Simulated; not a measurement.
**A faulty run on Pmmn (COD entry) TiNCl, displaced supercell (72 atoms)**

Program: an electronic-structure code. The cell: 24 Ti, 24 N and 24 Cl.

Contents of input.yaml:

```yaml
crystal:
  lattice:
    - [13.55328, 0.0, 0.0]
    - [0.0, 12.28344, 0.0]
    - [0.0, 0.0, 7.803]
  atoms:
    - { symbol: Ti, position: [0.99727, 0.16959, 0.10241] }
    - { symbol: Ti, position: [0.12908, 0.99968, 0.89691] }
    - { symbol: "N", position: [0.1251, 0.16151, 0.94979] }
    - { symbol: "N", position: [0.00226, 0.99961, 0.05054] }
    - { symbol: Cl, position: [0.12477, 0.16777, 0.32646] }
    - { symbol: Cl, position: [0.99619, 0.99887, 0.66119] }
    - { symbol: Ti, position: [0.99927, 0.49983, 0.10146] }
    - { symbol: Ti, position: [0.12407, 0.33389, 0.89169] }
    - { symbol: "N", position: [0.12511, 0.49578, 0.94928] }
    - { symbol: "N", position: [0.00147, 0.32867, 0.04846] }
    - { symbol: Cl, position: [0.12764, 0.5016, 0.33258] }
    - { symbol: Cl, position: [0.00125, 0.33514, 0.66863] }
    - { symbol: Ti, position: [0.00053, 0.83163, 0.10216] }
    - { symbol: Ti, position: [0.12551, 0.66499, 0.90301] }
    - { symbol: "N", position: [0.12508, 0.82902, 0.95426] }
    - { symbol: "N", position: [0.00098, 0.66376, 0.05247] }
    - { symbol: Cl, position: [0.12561, 0.835, 0.32641] }
    - { symbol: Cl, position: [0.99938, 0.66338, 0.67235] }
    [... 48 atom lines left out ...]
    - { symbol: Ti, position: [0.75147, 0.83509, 0.10162] }
    - { symbol: Ti, position: [0.87547, 0.6641, 0.90511] }
    - { symbol: "N", position: [0.87558, 0.83104, 0.94663] }
    - { symbol: "N", position: [0.74799, 0.66896, 0.04727] }
    - { symbol: Cl, position: [0.87376, 0.82784, 0.33168] }
    - { symbol: Cl, position: [0.75009, 0.66499, 0.67115] }
kpoints:
  mp_grid: { grid: [1, 1, 1] }
hamiltonian:
  xc: pbe
scf:
  occupations: { method: fixed }
  eigensolver:
    kind:
      support_functions: { accuracy: low, density_matrix: { truncated: {} } }
  max_iter: 60
output:
  forces: true
  eigenvalues: true
  populations: true
```

The run is started by

```bash
dft run input.yaml --threads 8 --pin off --max-ram 15872MiB --backend cpu --events-out ev --progress --plain --runs-dir out
```

Output:

```text
Error: 2 input errors — fix all and re-run
  1. scf.eigensolver.kind.support_functions.density_matrix.truncated with output.eigenvalues: true / output.band_residual_tolerance — output.eigenvalues: true solves for levels over bands that are not computed with a truncated density matrix; leave output.eigenvalues out, or use density_matrix: full
  2. scf.eigensolver.kind.support_functions.density_matrix.truncated with output.populations / output.dos.projected / output.hubbard — populations and occupation matrices are of bands that are not computed with a truncated density matrix; use density_matrix: full
```

It took 0.02 s on 8 threads of Intel Xeon Platinum 8559C (Emerald Rapids), shared host; peak memory 0.043 GiB.

**Question.** What is wrong with this input, and how is it mended?

Levels asked of a truncated density matrix: support_functions.accuracy = "low" and support_functions.density_matrix.truncated = {}.

The fix is to ask for no levels or populations, or keep the full density matrix.

The program refused it before any cycle.

[Logs are printed without paths, hosts, clocks, repeated set-up lines and the standing remarks that a program may print on its own settings, such as how far it seeks lower states.]

[Hosts, paths, dates, database ids (printed as entryN), source tags and the programs' standing remarks are cut or masked in the printed files.]
